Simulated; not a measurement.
**Cost against accuracy in the optics of CdF2 (model structure)**

Settings are changed, step by step, from a base run on CdF2 (model structure). The cell was made here by substitution or stacking, whether or not such a phase is known.

Calculated with an electronic-structure code; DFT, PBE, plane-wave PAW, default files, scalar-relativistic, independent-particle optical response without local fields.

Report form: the programs' logs are mostly left out.

## Step 1: The starting structure

The cell holds 3 atoms: 1 Cd and 2 F. Cell: a = 3.128 Å, b = 3.128 Å, c = 28.211 Å, α = 90.0°, β = 90.0°, γ = 90.0°. All Cl replaced by F in a single layer of CdCl2. Vacuum lies along c. The height across the vacuum is the one that the program set for its solve, not the one typed.

As a file:

```cif
data_structure
_symmetry_space_group_name_H-M 'P 1'
_symmetry_Int_Tables_number 1
_cell_length_a 3.1281
_cell_length_b 3.1281
_cell_length_c 28.2114
_cell_angle_alpha 90.000
_cell_angle_beta 90.000
_cell_angle_gamma 90.000
_cell_volume 276.05
loop_
_atom_site_label
_atom_site_type_symbol
_atom_site_fract_x
_atom_site_fract_y
_atom_site_fract_z
_atom_site_occupancy
Cd1 Cd 0.00000 0.00000 0.33453 1
F2 F 0.50000 0.00000 0.29543 1
F3 F 0.00000 0.50000 0.37362 1
```

## Step 2: Relaxation

Spectra hang on bond lengths, so the cell is first brought to its minimum.

This step: DFT, PBE, plane-wave PAW, default files, scalar-relativistic, relaxation.

Input file input.yaml:

```yaml
crystal:
  lattice:
    - [3.12810118, 0.0, 0.0]
    - [0.0, 3.12810118, 0.0]
    - [0.0, 0.0, 18.87485745]
  atoms:
    - { symbol: Cd, position: [0.0, 0.0, 0.5] }
    - { symbol: F, position: [0.5, 0.0, 0.44157016] }
    - { symbol: F, position: [0.0, 0.5, 0.55842984] }
  periodic: [true, true, false]
kpoints:
  mp_grid: { grid: [7, 7, 1] }
scf:
  occupations: { method: fermi_dirac, width: 0.05 }
hamiltonian:
  xc: pbe
  pseudopotentials: { kind: paw }
output:
  forces: true
  stress: true
relax:
  f_tol: 0.02
  max_steps: 50
  cell: {}
```

Started as:

```sh
$ dft run input.yaml --threads 4 --pin off --max-ram 8192MiB --backend cpu --events-out ev --progress --plain --runs-dir out
```

Elapsed: 16 s, on 4 threads of Intel Xeon Platinum 8559C (Emerald Rapids), shared host; peak memory 0.65 GiB.

With the open boundary the program solves in a cell lengthened to 28.2 Å along the normal; volumes below are of that cell.

Step by step:

```tsv
step	energy less that of the first step (eV)	largest force component (eV/Å)	volume (Å³)
1	0.0000	4.5251	276.05
2	-1.4026	1.2588	303.74
3	-1.6333	0.3303	326.29
4	-1.6527	0.0777	342.06
5	-1.6558	0.0499	339.14
6	-1.6564	0.0001	338.69
7*	-1.8131	0.0069	338.69
8	-1.8888	0.0023	359.68
9	-1.9148	0.0601	391.02
10	-1.9150	0.0193	391.43
11	-1.9149	0.0002	391.59
12*	-1.9861	0.0001	391.59
13	-1.9943	0.0237	413.59
14	-1.9924	0.0004	417.28
15*	-2.0088	0.0003	417.28
16	-2.0078	0.0014	420.75
17*	-2.0093	0.0014	420.75
```

Relaxation steps marked * repeat the geometry before them on a plane-wave basis chosen anew for their cell, so energy and pressure can jump there.

Forces are held to the 8 operations that the run works with; a distortion that breaks them can't arise in this run.

```tsv
cell as run	before	after	change
a (Å)	3.128	3.862	+23.5 %
b (Å)	3.128	3.862	+23.5 %
```

The atoms that moved most (Å, along periodic axes as changes of fractional coordinates times the final cell, across vacuum about the mean position):

```tsv
atom	dx	dy	dz	length
F3	0.000	0.000	-0.166	0.166
F2	0.000	0.000	0.166	0.166
```

The relaxed structure:

```cif
data_structure
_symmetry_space_group_name_H-M 'P 1'
_symmetry_Int_Tables_number 1
_cell_length_a 3.8619
_cell_length_b 3.8619
_cell_length_c 28.2114
_cell_angle_alpha 90.000
_cell_angle_beta 90.000
_cell_angle_gamma 90.000
_cell_volume 420.75
loop_
_atom_site_label
_atom_site_type_symbol
_atom_site_fract_x
_atom_site_fract_y
_atom_site_fract_z
_atom_site_occupancy
Cd1 Cd 0.00000 0.00000 0.33453 1
F2 F 0.50000 0.00000 0.30133 1
F3 F 0.00000 0.50000 0.36772 1
```

The relaxation ends with a largest force component of 0.0014 eV/Å.

## Step 3: Spectrum

With the density converged, the vertical transitions are summed over the zone.

This step: DFT, PBE, plane-wave PAW, default files, scalar-relativistic, independent-particle optical response without local fields.

Input file input.yaml:

```yaml
crystal:
  lattice:
    - [3.8618875884, 0.0, 0.0]
    - [0.0, 3.8618875884, 0.0]
    - [0.0, 0.0, 16.87]
  atoms:
    - { symbol: Cd, position: [0.0, 0.0, 0.5] }
    - { symbol: F, position: [0.5, 0.0, 0.4444920907] }
    - { symbol: F, position: [0.0, 0.5, 0.5555079093] }
kpoints:
  mp_grid: { grid: [6, 6, 1] }
scf:
  occupations: { method: fixed }
hamiltonian:
  xc: pbe
  pseudopotentials: { kind: paw }
output:
  optics:
    e_range: [0, 15]
    de: 0.05
    sigma: 0.2
    nscf_kmesh: { grid: [16, 16, 1] }
    bands: { spectra_wanted_up_to: 15 }
```

It took 16 s on 4 threads; peak memory 1.1 GiB; 59 s of CPU time.

Numbers from this step:

* static polarisability along x: 0.4667 Å
* onset (0.5 % absorbance, or the direct gap if higher): 3.985 eV
* strongest absorbance peak: 13.88 eV
* peak absorbance: 4.008 %
* least direct gap on the mesh: 3.952 eV
* bands summed: 50
* spectra valid up to: 20.19 eV
* program's estimate of the k-sum error in Im epsilon: 0.69 %
* electrons in the f-sum: 6.733

Table of absorbance of the free sheet, E ∥ x or y by photon energy; read off at these points:

```tsv
photon energy (eV)	absorbance of the free sheet, E ∥ x or y (%)
3.50	2.0e-4
4.00	0.554
4.50	1.29
5.00	1.19
5.50	1.30
6.00	1.35
6.50	1.54
6.75	1.77
7.00	1.47
7.50	1.26
8.00	0.904
8.50	1.63
9.00	1.81
9.50	2.72
9.90	3.26
10.00	3.20
10.50	2.88
11.00	2.97
11.50	2.37
12.00	2.24
12.50	2.65
13.00	3.03
13.50	3.14
13.90	4.00
14.00	3.86
14.50	2.60
15.00	2.45
```

The most distinct maxima of the absorbance of the free sheet, E ∥ x or y lie at 6.75, 9.90 and 13.90 eV, the highest at 13.9 eV. 

## Step 4: Sum at the mesh points, 15×15×1

How good is the plain sum over mesh points?

input.yaml: that of step 3 with these lines changed.

```diff
@@ -21,3 +21,4 @@
     sigma: 0.2
-    nscf_kmesh: { grid: [16, 16, 1] }
+    nscf_kmesh: { grid: [15, 15, 1] }
+    kdotp_interpolation: "off"
     bands: { spectra_wanted_up_to: 15 }
```

The job ended after 9.4 s (4 threads; peak memory 0.82 GiB).

This step gave:

- spectra valid up to: 20.23 eV
- electrons in the f-sum: 6.737

The sum runs over mesh points 0.11 Å⁻¹ apart with no interpolation, so peaks are partly noise of the mesh and static values carry its error.

The runs together. Absorbance of the free sheet against photon energy; read off at these points:

```tsv
photon energy (eV)	base run (%)	sum at the mesh points, 15×15×1 (%)
3.50	2.0e-4	1.9e-4
4.00	0.554	0.546
4.50	1.29	1.30
5.00	1.19	1.19
5.50	1.30	1.30
6.00	1.35	1.29
6.50	1.54	1.55
6.75	1.77	1.76
7.00	1.47	1.47
7.50	1.26	1.31
8.00	0.904	0.912
8.50	1.63	1.61
9.00	1.81	1.80
9.50	2.72	2.69
9.90	3.26	3.28
10.00	3.20	3.17
10.50	2.88	2.86
11.00	2.97	2.97
11.50	2.37	2.35
12.00	2.24	2.16
12.50	2.65	2.74
13.00	3.03	3.07
13.50	3.14	3.21
13.90	4.00	4.05
14.00	3.86	3.98
14.50	2.60	2.59
15.00	2.45	2.37
```

The static polarisability stays at 0.467 Å and the least direct gap stays at 3.95 eV, in 60 % of the base run's time.

## Step 5: Norm-conserving files

The geometry of step 3 again, with the potentials and the cutoff changed.

Another family of potentials for the same physics.

This step: DFT, PBE, plane waves, norm-conserving files, scalar-relativistic, independent-particle optical response without local fields.

input.yaml, the sections that differ from step 4:

```yaml
hamiltonian:
  xc: pbe
  pseudopotentials: { kind: nc }
output:
  optics:
    e_range: [0, 15]
    de: 0.05
    sigma: 0.2
    nscf_kmesh: { grid: [16, 16, 1] }
    bands: { spectra_wanted_up_to: 15 }
# crystal, kpoints, scf: as in step 4
```

The cutoff isn't typed and follows the default for these files.

Run time: 90 s. Hardware: 4 threads; peak memory 3.6 GiB; 5.8 min of CPU time.

Numbers from this step:

| Quantity | Value |
| --- | --- |
| static polarisability along x | 0.4661 Å |
| onset (0.5 % absorbance, or the direct gap if higher) | 3.975 eV |
| peak absorbance | 4.014 % |
| least direct gap on the mesh | 3.942 eV |
| bands summed | 51 |
| spectra valid up to | 20.62 eV |
| program's estimate of the k-sum error in Im epsilon | 0.68 % |
| electrons in the f-sum | 6.857 |

The runs together. Table of absorbance of the free sheet by photon energy; read off at these points:

```tsv
photon energy (eV)	base run (%)	norm-conserving files (%)
3.50	2.0e-4	2.5e-4
4.00	0.554	0.591
4.50	1.29	1.27
5.00	1.19	1.18
5.50	1.30	1.30
6.00	1.35	1.34
6.50	1.54	1.54
6.75	1.77	1.76
7.00	1.47	1.47
7.50	1.26	1.24
8.00	0.904	0.896
8.50	1.63	1.62
9.00	1.81	1.80
9.50	2.72	2.70
9.90	3.26	3.26
10.00	3.20	3.19
10.50	2.88	2.86
11.00	2.97	2.96
11.50	2.37	2.37
12.00	2.24	2.23
12.50	2.65	2.63
13.00	3.03	3.04
13.50	3.14	3.11
13.90	4.00	4.01
14.00	3.86	3.88
14.50	2.60	2.58
15.00	2.45	2.45
```

The static polarisability hardly moves (0.4667 to 0.4661 Å), the least direct gap goes from 3.95 to 3.94 eV, the onset goes from 3.98 to 3.97 eV and the strongest peak stays at 13.9 eV, at 5.7 times the base run's time.

## Step 6: Cost and result

Times are for 4 threads of Intel Xeon Platinum 8559C (Emerald Rapids), shared host. The runs compared:

```tsv
no.	run	static polarisability along x (Å)	least direct gap on the mesh (eV)	time	memory (GiB)
1	spectrum	0.4667	3.952	16 s	1.1
2	sum at the mesh points, 15×15×1 (k not converged)	0.4667	3.952	9.4 s	0.82
3	norm-conserving files	0.4661	3.942	90 s	3.6
```

## Step 7: What came out

| Property | Result |
| --- | --- |
| static polarisability along x | 0.467 Å |
| onset (0.5 % absorbance, or the direct gap if higher) | 3.98 eV |
| strongest absorbance peak | 13.9 eV |
| peak absorbance | 4.01 % |

What this shows: The static polarisability changes by under 1 % in “norm-conserving files” and “sum at the mesh points, 15×15×1”. In the base run the highest peak of the absorbance is 4.0 % of normally incident light, at 13.88 eV (E ∥ x, up to 15 eV). Excitons and phonon-assisted transitions are missing, and so are local fields; PBE gaps are as a rule too small, which pulls the onset down and the polarisability up. In the base run ε includes the program's bounded estimate of what the bands above those summed add. In the base run the cell is 16.9 Å high, and the in-plane polarisability is (ε − 1) times that height over 4π; a run in another cell uses its own height.

[Logs are printed without paths, hosts, clocks, repeated set-up lines and the standing remarks that a program may print on its own settings, such as how far it seeks lower states.]

[Hosts, paths, dates, database ids (printed as entryN), source tags and the programs' standing remarks are cut or masked in the printed files.]
